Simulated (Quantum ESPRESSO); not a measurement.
# CsBr (Pm-3m): potentials for phonons, part 2 of 3

Wanted: the same phonon run on CsBr (Pm-3m) at several levels.

Quantum ESPRESSO 7.5; DFT LDA, scalar-relativistic, plane waves, PseudoDojo norm-conserving pseudopotentials.

So far. Step 2 (A probe with smearing): A gap of 4.1 eV opens on this mesh, so the crystal is taken as an insulator; the start stands at -1.9 GPa. Step 5 (Self-consistent run for the response): The cell stands at -0.012 GPa, close enough for phonons.

The database entry behind the starting cell differs from later determinations by our own check (0.1 to 0.3 % short, probably kX units), so it need not match the best structure at ambient conditions.

## (6) Zone-centre response

At q = 0 one unit cell holds all displacements; symmetry groups them into irreducible representations that are solved one by one. The response to a field gives ε∞ and the Born charges, which polar modes need.

Input file ph.in:

```
phonons
&inputph
   prefix = 'x'
   outdir = './tmp'
   fildyn = 'g.dyn'
   tr2_ph = 1.0d-18
   epsil = .true.
/
0.000000000000 0.000000000000 0.000000000000
```

Run with:

```console
OMP_NUM_THREADS=1 mpirun -n 4 ph.x -nk 4 -in ph.in > ph.out
```

The log of the run:

```text
[banners, grids, parts of the stress and lines that vanish by symmetry left out]
[banner, memory and clock lines left out]
Program PHONON v.7.5

     ./tmp/x.save/

     IMPORTANT: XC functional enforced from input :
     Exchange-correlation= PW
                           (   1   4   0   0   0   0   0)
     Any further DFT definition will be discarded
     Please, verify this is what you really want

     G-vector sticks info

     Reading collected, re-writing distributed wavefunctions in ./tmp/

     Number and degeneracy of irreps per q-point
       N         xq(1)         xq(2)         xq(3)   N irreps
       1   0.000000000   0.000000000   0.000000000       2
        3   3

     Calculation of q =    0.0000000   0.0000000   0.0000000

     phonons

     bravais-lattice index     =            1
     lattice parameter (alat)  =       7.7892  a.u.
     unit-cell volume          =     472.5746 (a.u.)^3
     number of atoms/cell      =            2
     number of atomic types    =            2
     kinetic-energy cut-off    =      36.0000  Ry
     charge density cut-off    =     144.0000  Ry
     convergence threshold     =      1.0E-18
     beta                      =       0.7000
     number of iterations used =            4
     Exchange-correlation= PW
                           (   1   4   0   0   0   0   0)

     celldm(1)=    7.78915  celldm(2)=    0.00000  celldm(3)=    0.00000
     celldm(4)=    0.00000  celldm(5)=    0.00000  celldm(6)=    0.00000

     crystal axes: (cart. coord. in units of alat)
               a(1) = (  1.0000  0.0000  0.0000 )
               a(2) = (  0.0000  1.0000  0.0000 )
               a(3) = (  0.0000  0.0000  1.0000 )

     reciprocal axes: (cart. coord. in units 2 pi/alat)
               b(1) = (  1.0000  0.0000  0.0000 )
               b(2) = (  0.0000  1.0000  0.0000 )
               b(3) = (  0.0000  0.0000  1.0000 )

     Atoms inside the unit cell:

     Cartesian axes

     site n.  atom      mass           positions (alat units)
        1  Cs    132.9055   tau(    1) = (    0.00000    0.00000    0.00000  )
        2  Br     79.9040   tau(    2) = (    0.50000    0.50000    0.50000  )

     Computing dynamical matrix for
                    q = (   0.0000000   0.0000000   0.0000000 )

     49 Sym.Ops. (with q -> -q+G )

     G cutoff =  221.3008  (  13805 G-vectors)     FFT grid: ( 30, 30, 30)
     number of k points=    20
                       cart. coord. in units 2pi/alat
        k(    1) = (   0.0000000   0.0000000   0.0000000), wk =   0.0092593
        k(    2) = (   0.0000000   0.0000000   0.1666667), wk =   0.0555556
        k(    3) = (   0.0000000   0.0000000   0.3333333), wk =   0.0555556
        [... further k-points left out ...]

     PseudoPot. # 1 for Cs read from file:
     ./pseudo/Cs.upf
     Pseudo is Norm-conserving + core correction, Zval =  9.0
     Using radial grid of 2328 points,  8 beta functions with:
                l(1) =   0
                l(2) =   0
                l(3) =   1
                l(4) =   1
                l(5) =   2
                l(6) =   2
                l(7) =   3
                l(8) =   3

     PseudoPot. # 2 for Br read from file:
     ./pseudo/Br.upf
     Pseudo is Norm-conserving + core correction, Zval =  7.0
     Using radial grid of 1084 points,  6 beta functions with:
                l(1) =   0
                l(2) =   0
                l(3) =   1
                l(4) =   1
                l(5) =   2
                l(6) =   2

     Mode symmetry, O_h (m-3m)  point group:

     Electric field:
     Dielectric constant
     Born effective charges as d Force / d E

     Atomic displacements:
     There are    2 irreducible representations

     Representation     1      3 modes -  To be done

     Representation     2      3 modes -  To be done

     Alpha used in Ewald sum =   1.4000

     Electric Fields Calculation

      iter #   1   av.it.:   5.4
      thresh= 1.000E-02 alpha_mix =  0.700 |ddv_scf|^2 =  3.944E-07

      iter #   2   av.it.:  10.8
      thresh= 6.280E-05 alpha_mix =  0.700 |ddv_scf|^2 =  2.737E-08

      iter #   3   av.it.:  10.5
      thresh= 1.654E-05 alpha_mix =  0.700 |ddv_scf|^2 =  3.841E-10

      iter #   4   av.it.:  10.6
      thresh= 1.960E-06 alpha_mix =  0.700 |ddv_scf|^2 =  3.939E-11

      iter #   5   av.it.:  10.4
      thresh= 6.276E-07 alpha_mix =  0.700 |ddv_scf|^2 =  6.285E-13

      iter #   6   av.it.:  10.3
      thresh= 7.928E-08 alpha_mix =  0.700 |ddv_scf|^2 =  2.073E-15

      iter #   7   av.it.:  10.6
      thresh= 4.553E-09 alpha_mix =  0.700 |ddv_scf|^2 =  8.469E-17

      iter #   8   av.it.:  10.8
      thresh= 9.203E-10 alpha_mix =  0.700 |ddv_scf|^2 =  6.889E-20

     End of electric fields calculation

          Dielectric constant in cartesian axis

          (       3.420265027       0.000000000       0.000000000 )
          (       0.000000000       3.420265027       0.000000000 )
          (       0.000000000       0.000000000       3.420265027 )

          Effective charges (d Force / dE) in cartesian axis without acoustic sum rule applied (asr)

           atom    1  Cs    Mean Z*:        1.33119
      Ex  (        1.33119        0.00000        0.00000 )
      Ey  (        0.00000        1.33119        0.00000 )
      Ez  (        0.00000        0.00000        1.33119 )
           atom    2  Br    Mean Z*:       -1.33715
      Ex  (       -1.33715        0.00000        0.00000 )
      Ey  (        0.00000       -1.33715        0.00000 )
      Ez  (        0.00000        0.00000       -1.33715 )

          Effective charges Sum: Mean:       -0.00596
             -0.00596        0.00000        0.00000
              0.00000       -0.00596        0.00000
              0.00000        0.00000       -0.00596

          Effective charges (d Force / dE) in cartesian axis with asr applied:
           atom    1  Cs    Mean Z*:        1.33417
      E*x (        1.33417        0.00000        0.00000 )
      E*y (        0.00000        1.33417        0.00000 )
      E*z (        0.00000        0.00000        1.33417 )
           atom    2  Br    Mean Z*:       -1.33417
      E*x (       -1.33417        0.00000        0.00000 )
      E*y (        0.00000       -1.33417        0.00000 )
      E*z (        0.00000        0.00000       -1.33417 )

     Representation #   1 modes #   1   2   3

     Self-consistent Calculation

      iter #   1   av.it.:   4.8
      thresh= 1.000E-02 alpha_mix =  0.700 |ddv_scf|^2 =  5.364E-07

      iter #   2   av.it.:  10.4
      thresh= 7.324E-05 alpha_mix =  0.700 |ddv_scf|^2 =  9.398E-08

      iter #   3   av.it.:  10.4
      thresh= 3.066E-05 alpha_mix =  0.700 |ddv_scf|^2 =  6.186E-10

      iter #   4   av.it.:  10.7
      thresh= 2.487E-06 alpha_mix =  0.700 |ddv_scf|^2 =  2.066E-11

      iter #   5   av.it.:  10.7
      thresh= 4.545E-07 alpha_mix =  0.700 |ddv_scf|^2 =  6.314E-13

      iter #   6   av.it.:  10.3
      thresh= 7.946E-08 alpha_mix =  0.700 |ddv_scf|^2 =  9.637E-16

[...]
End of self-consistent calculation

     Convergence has been achieved

     Representation #   2 modes #   4   5   6

     Self-consistent Calculation

[...]
iter #   2   av.it.:  10.4
      thresh= 7.418E-05 alpha_mix =  0.700 |ddv_scf|^2 =  9.568E-08

      iter #   3   av.it.:  10.3
      thresh= 3.093E-05 alpha_mix =  0.700 |ddv_scf|^2 =  7.023E-10

      iter #   4   av.it.:  10.3
      thresh= 2.650E-06 alpha_mix =  0.700 |ddv_scf|^2 =  1.930E-11

      iter #   5   av.it.:  10.8
      thresh= 4.393E-07 alpha_mix =  0.700 |ddv_scf|^2 =  1.907E-13

      iter #   6   av.it.:  10.6
      thresh= 4.366E-08 alpha_mix =  0.700 |ddv_scf|^2 =  8.228E-16

      iter #   7   av.it.:  10.1
      thresh= 2.868E-09 alpha_mix =  0.700 |ddv_scf|^2 =  5.854E-17

      iter #   8   av.it.:  10.6
      thresh= 7.651E-10 alpha_mix =  0.700 |ddv_scf|^2 =  4.918E-19

     End of self-consistent calculation

     Convergence has been achieved

     Number of q in the star =    1
     List of q in the star:
          1   0.000000000   0.000000000   0.000000000

          Dielectric constant in cartesian axis

          (       3.420265027       0.000000000       0.000000000 )
          (       0.000000000       3.420265027       0.000000000 )
          (       0.000000000       0.000000000       3.420265027 )

          Effective charges (d Force / dE) in cartesian axis without acoustic sum rule applied (asr)

           atom    1  Cs    Mean Z*:        1.33119
      Ex  (        1.33119        0.00000        0.00000 )
      Ey  (        0.00000        1.33119        0.00000 )
      Ez  (        0.00000        0.00000        1.33119 )
           atom    2  Br    Mean Z*:       -1.33715
      Ex  (       -1.33715        0.00000        0.00000 )
      Ey  (        0.00000       -1.33715        0.00000 )
      Ez  (        0.00000        0.00000       -1.33715 )

          Effective charges Sum: Mean:       -0.00596
             -0.00596        0.00000        0.00000
              0.00000       -0.00596        0.00000
              0.00000        0.00000       -0.00596

          Effective charges (d Force / dE) in cartesian axis with asr applied:
           atom    1  Cs    Mean Z*:        1.33417
      E*x (        1.33417        0.00000        0.00000 )
      E*y (        0.00000        1.33417        0.00000 )
      E*z (        0.00000        0.00000        1.33417 )
           atom    2  Br    Mean Z*:       -1.33417
      E*x (       -1.33417        0.00000        0.00000 )
      E*y (        0.00000       -1.33417        0.00000 )
      E*z (        0.00000        0.00000       -1.33417 )

     Diagonalizing the dynamical matrix

     q = (    0.000000000   0.000000000   0.000000000 )

 **************************************************************************
     freq (    1) =       0.013283 [THz] =       0.443062 [cm-1]
     freq (    2) =       0.013283 [THz] =       0.443062 [cm-1]
     freq (    3) =       0.013283 [THz] =       0.443062 [cm-1]
     freq (    4) =       2.512616 [THz] =      83.811853 [cm-1]
     freq (    5) =       2.512616 [THz] =      83.811853 [cm-1]
     freq (    6) =       2.512616 [THz] =      83.811853 [cm-1]
 **************************************************************************

     Mode symmetry, O_h (m-3m)  point group:

     freq (   1-   3) =          0.4  [cm-1]   --> T_1u G_15  G_4- I
     freq (   4-   6) =         83.8  [cm-1]   --> T_1u G_15  G_4- I
```

Wall time 21 s (4 MPI ranks of Arm Neoverse V2, shared host); 83 s of CPU time.

This step gave:

| Item | Value |
| --- | --- |
| miss of the charge sum rule | 0.005960 e |
| largest acoustic frequency at the zone centre before the sum rule | 0.44 cm⁻¹ |
| highest optical zone-centre mode (no LO-TO term) | 83.81 cm⁻¹ |
| lowest optical zone-centre mode | 83.81 cm⁻¹ |
| mean high-frequency dielectric constant | 3.420 |
| largest Born charge in size (third of the trace) | 1.337 e |

Born charge (rows field, columns displacement), before the sum rule (e), principal values of the symmetric part by kind of site:

| atom | atoms with these values | low | middle | high | mean |
| --- | --- | --- | --- | --- | --- |
| Cs1 | 1 | 1.33 | 1.33 | 1.33 | 1.33 |
| Br2 | 1 | -1.34 | -1.34 | -1.34 | -1.34 |

In full for Br2:

```
-1.34  0.00  0.00
 0.00 -1.34  0.00
 0.00  0.00 -1.34
```

High-frequency dielectric tensor:

```
3.42 0.00 0.00
0.00 3.42 0.00
0.00 0.00 3.42
```

The acoustic modes at Γ come out as far as 0.4 cm⁻¹ from zero, where they should vanish, a small numerical error; the Born charges miss their sum rule by 0.0060 e, which is good.

## (7) Modes with the sum rule

A rigid shift of the crystal must cost nothing, but grids and finite bases break this; the acoustic sum rule is imposed before the matrix is diagonalised again. With Born charges the intensities follow, and the static dielectric tensor.

Input file dynmat.in:

```
&input
   fildyn = 'g.dyn'
   asr = 'simple'
   fileig = 'dynmat.eig'
   lperm = .true.
/
```

Run with:

```console
dynmat.x -in dynmat.in > dynmat.out
```

The log of the run:

```text
[banner, memory and clock lines left out]
Program DYNMAT v.7.5

     Reading Dynamical Matrix from file g.dyn
     ...Force constants read
     ...epsilon and Z* read
     A direction for q was not specified:TO-LO splitting will be absent

     Polarizability (A^3 units)
     multiply by 0.553478 for Clausius-Mossotti correction
        13.487356    0.000000    0.000000
         0.000000   13.487356    0.000000
         0.000000    0.000000   13.487356

     IR activities are in (D/A)^2/amu units

# mode   [cm-1]    [THz]      IR
    1     -0.00   -0.0000    0.0000
    2     -0.00   -0.0000    0.0000
    3     -0.00   -0.0000    0.0000
    4     83.81    2.5126    0.8229
    5     83.81    2.5126    0.8229
    6     83.81    2.5126    0.8229

Electronic dielectric permittivity tensor (relative, adimensional)
         3.420265    0.000000    0.000000
         0.000000    3.420265    0.000000
         0.000000    0.000000    3.420265

 ... with zone-center polar mode contributions
         6.988435    0.000000    0.000000
         0.000000    6.988435    0.000000
         0.000000    0.000000    6.988435
```

Wall time 0.47 s (1 thread).

Numbers from this step:

```
mean static dielectric constant : 6.988
```

Unit eigenvectors of the mass-weighted matrix after the sum rule; no LO-TO term. The modes at Γ (shares of kinetic energy by element, %):

| mode | frequency (cm⁻¹) | symmetry | Cs % | Br % |
| --- | --- | --- | --- | --- |
| 1 | 0.0 | acoustic | 62 | 38 |
| 2 | 0.0 | acoustic | 62 | 38 |
| 3 | 0.0 | acoustic | 62 | 38 |
| 4 | 83.8 | T1u | 38 | 62 |
| 5 | 83.8 | T1u | 38 | 62 |
| 6 | 83.8 | T1u | 38 | 62 |

Displacements in mode 5 (83.8 cm⁻¹), the largest set to 1:
```
Cs1  0.00  0.00 -0.60
Br2  0.00  0.00  1.00
```

Degenerate modes summed, no LO-TO term. Infrared lines, with heights relative to the strongest:

| position (cm⁻¹) | lines merged | label | IR intensity, relative |
| --- | --- | --- | --- |
| 84 | 3 | T1u | 100 |

Static dielectric tensor (ions relaxed, fixed cell):

```
6.99 0.00 0.00
0.00 6.99 0.00
0.00 0.00 6.99
```

The rule moves no optical mode by more than 0.1 cm⁻¹.

## (8) Modes along a direction of q (1 0 0)

A longitudinal polar mode sets up a macroscopic field that stiffens it; the term hangs on the direction from which q goes to zero.

Input file dynmat.in:

```
&input
   fildyn = 'g.dyn'
   asr = 'simple'
   fileig = 'dynmat.eig'
   q(1) = 1.0
   q(2) = 0.0
   q(3) = 0.0
/
```

Run with:

```console
dynmat.x -in dynmat.in > dynmat.out
```

The log of the run:

```text
[banner, memory and clock lines left out]
Program DYNMAT v.7.5

     Reading Dynamical Matrix from file g.dyn
     ...Force constants read
     ...epsilon and Z* read

     Polarizability (A^3 units)
     multiply by 0.553478 for Clausius-Mossotti correction
        13.487356    0.000000    0.000000
         0.000000   13.487356    0.000000
         0.000000    0.000000   13.487356

     IR activities are in (D/A)^2/amu units

# mode   [cm-1]    [THz]      IR
    1     -0.00   -0.0000    0.0000
    2     -0.00   -0.0000    0.0000
    3      0.00    0.0000    0.0000
    4     83.81    2.5126    0.8229
    5     83.81    2.5126    0.8229
    6    119.80    3.5916    0.8229
```

Run time: 0.47 s. Hardware: 1 thread.

Read from the output:

```yaml
highest_mode_moved_by_the_lo_to_term: 119.8 cm⁻¹
```

Zone-centre frequencies as printed; negative means imaginary. Modes:

| mode | frequency (cm⁻¹) |
| --- | --- |
| 1 | 0 |
| 2 | 0 |
| 3 | 0 |
| 4 | 83.81 |
| 5 | 83.81 |
| 6 | 119.8 |

The field moves one mode, from 84 to 120 cm⁻¹; the others stay.

## (9) Relaxation, LDA, GBRV ultrasoft

The potential files change with the level, under the same file names as before.

This step: DFT LDA, scalar-relativistic, plane waves, GBRV ultrasoft pseudopotentials (Quantum ESPRESSO 7.5).

Input file relax.in:

```
&control
   calculation = 'vc-relax'
   prefix = 'x'
   outdir = './tmp'
   pseudo_dir = './pseudo'
   tprnfor = .true.
   tstress = .true.
   forc_conv_thr = 2.0d-05
   etot_conv_thr = 1.0d-07
   nstep = 40
/
&system
   ibrav = 1
   celldm(1) = 7.789151
   nat = 2
   ntyp = 2
   ecutwfc = 40.0
   ecutrho = 240.0
   occupations = 'fixed'
   nbnd = 10
/
&electrons
   conv_thr = 1.0d-11
   mixing_beta = 0.7
   electron_maxstep = 100
/
&ions
/
&cell
   press_conv_thr = 0.2
/
ATOMIC_SPECIES
 Cs    132.9055  Cs.upf
 Br     79.9040  Br.upf
ATOMIC_POSITIONS crystal
 Cs     0.000000000   0.000000000   0.000000000
 Br     0.500000000   0.500000000   0.500000000
K_POINTS automatic
 6 6 6 0 0 0
```

Run with:

```console
OMP_NUM_THREADS=1 mpirun -n 4 pw.x -nk 4 -in relax.in > relax.out
```

The log of the run:

```text
[banners, grids, parts of the stress and lines that vanish by symmetry left out]
[banner, memory and clock lines left out]
Program PWSCF v.7.5

[...]
kinetic-energy cutoff     =      40.0000  Ry
     charge density cutoff     =     240.0000  Ry
     scf convergence threshold =      1.0E-11
[...]
energy convergence thresh.=      1.0E-07
     force convergence thresh. =      2.0E-05
     press convergence thresh. =      2.0E-01
     Exchange-correlation=  SLA  PZ   NOGX NOGC
                           (   1   1   0   0   0   0   0)
[...]
48 Sym. Ops., with inversion, found
[...]
number of k points=    20
[...]
End of self-consistent calculation
[...]
highest occupied, lowest unoccupied level (ev):     3.9113    8.4171
!    total energy              =    -109.85870374 Ry
[...]
convergence has been achieved in  11 iterations
[...]
kinetic-energy cutoff     =      40.0000  Ry
     charge density cutoff     =     240.0000  Ry
     scf convergence threshold =      1.0E-13
[...]
press convergence thresh. =      2.0E-01
     Exchange-correlation=  SLA  PZ   NOGX NOGC
                           (   1   1   0   0   0   0   0)
[...]
48 Sym. Ops., with inversion, found
[...]
number of k points=    20
[...]
End of self-consistent calculation
[...]
highest occupied, lowest unoccupied level (ev):     3.8309    8.3524
!    total energy              =    -109.85872837 Ry
[...]
convergence has been achieved in  14 iterations
[...]
atom    1 type  1   force =     0.00000000    0.00000000    0.00000000
     atom    2 type  2   force =     0.00000000    0.00000000    0.00000000
     Total force =     0.000000     Total SCF correction =     0.000000
[...]
total   stress  (Ry/bohr**3)                   (kbar)     P=        0.00
[...]
XML data file, charge density, pseudopotentials, collected wavefunctions
```

Elapsed: 13 s, on 4 MPI ranks.

The steps of the relaxation:

| step | energy less that of the first step (eV) | largest force (eV/Å) | pressure (GPa) | volume (Å³) |
| --- | --- | --- | --- | --- |
| 1 | 0.0000 | 0.0000 | 0.17 | 70.03 |
| 2 | -0.0001 | 0.0000 | 0.15 | 70.09 |
| 3 | -0.0001 | 0.0000 | 0.13 | 70.16 |
| 4 | -0.0002 | 0.0000 | 0.10 | 70.26 |
| 5 | -0.0003 | 0.0000 | 0.05 | 70.41 |
| 6 | -0.0003 | 0.0000 | 0.00 | 70.59 |
| 7 | -0.0003 | 0.0000 | 0.00 | 70.59 |
| 8 | -0.0003 | 0.0000 | 0.00 | 70.59 |

| conventional cell, symmetrised | before | after | change |
| --- | --- | --- | --- |
| a (Å) | 4.122 | 4.133 | +0.3 % |
| b (Å) | 4.122 | 4.133 | +0.3 % |
| c (Å) | 4.122 | 4.133 | +0.3 % |
| volume (Å³/atom) | 35.01 | 35.29 | +0.8 % |

Final coordinates:

```
Cs Br
1.0
     4.13276    0.00000    0.00000
     0.00000    4.13276    0.00000
     0.00000    0.00000    4.13276
Cs Br
1 1
Direct
  0.00000 0.00000 0.00000
  0.50000 0.50000 0.50000
```

This step gave:

```
volume per atom   : 35.29 Å³
pressure          : 0 GPa
gap on the k-mesh : 4.521 eV
```

The volume changes by +0.8 % from the cell with which this run began.

## (10) Ground state, LDA, GBRV ultrasoft

Input file scf.in:

```
&control
   calculation = 'scf'
   prefix = 'x'
   outdir = './tmp'
   pseudo_dir = './pseudo'
   tprnfor = .true.
   tstress = .true.
/
&system
   ibrav = 1
   celldm(1) = 7.80978996
   nat = 2
   ntyp = 2
   ecutwfc = 40.0
   ecutrho = 240.0
   occupations = 'fixed'
   nbnd = 10
/
&electrons
   conv_thr = 1.0d-12
   mixing_beta = 0.7
   electron_maxstep = 100
/
ATOMIC_SPECIES
 Cs    132.9055  Cs.upf
 Br     79.9040  Br.upf
ATOMIC_POSITIONS crystal
 Cs     0.000000000   0.000000000   0.000000000
 Br     0.500000000   0.500000000   0.500000000
K_POINTS automatic
 6 6 6 0 0 0
```

Run with:

```console
OMP_NUM_THREADS=1 mpirun -n 4 pw.x -nk 4 -in scf.in > scf.out
```

The log of the run:

```text
[banners, grids, parts of the stress and lines that vanish by symmetry left out]
[banner, memory and clock lines left out]
Program PWSCF v.7.5

[...]
kinetic-energy cutoff     =      40.0000  Ry
     charge density cutoff     =     240.0000  Ry
     scf convergence threshold =      1.0E-12
[...]
Exchange-correlation=  SLA  PZ   NOGX NOGC
                           (   1   1   0   0   0   0   0)
[...]
48 Sym. Ops., with inversion, found
[...]
number of k points=    20
[...]
End of self-consistent calculation
[...]
highest occupied, lowest unoccupied level (ev):     3.8309    8.3524
!    total energy              =    -109.85872837 Ry
[...]
convergence has been achieved in  12 iterations
[...]
atom    1 type  1   force =     0.00000000    0.00000000    0.00000000
     atom    2 type  2   force =     0.00000000    0.00000000    0.00000000
     Total force =     0.000000     Total SCF correction =     0.000000
[...]
total   stress  (Ry/bohr**3)                   (kbar)     P=        0.00
[...]
XML data file, charge density, pseudopotentials, collected wavefunctions
```

Run time: 3.3 s. Hardware: 4 MPI ranks.

(Continued in part 3 of 3.)

[Host names and launcher messages were left out of these logs when they were recorded.]

[Logs are printed without paths, hosts, clocks, repeated set-up lines and the standing remarks that a program may print on its own settings, such as how far it seeks lower states.]

[Hosts, paths, dates, database ids (printed as entryN), source tags and the programs' standing remarks are cut or masked in the printed files.]
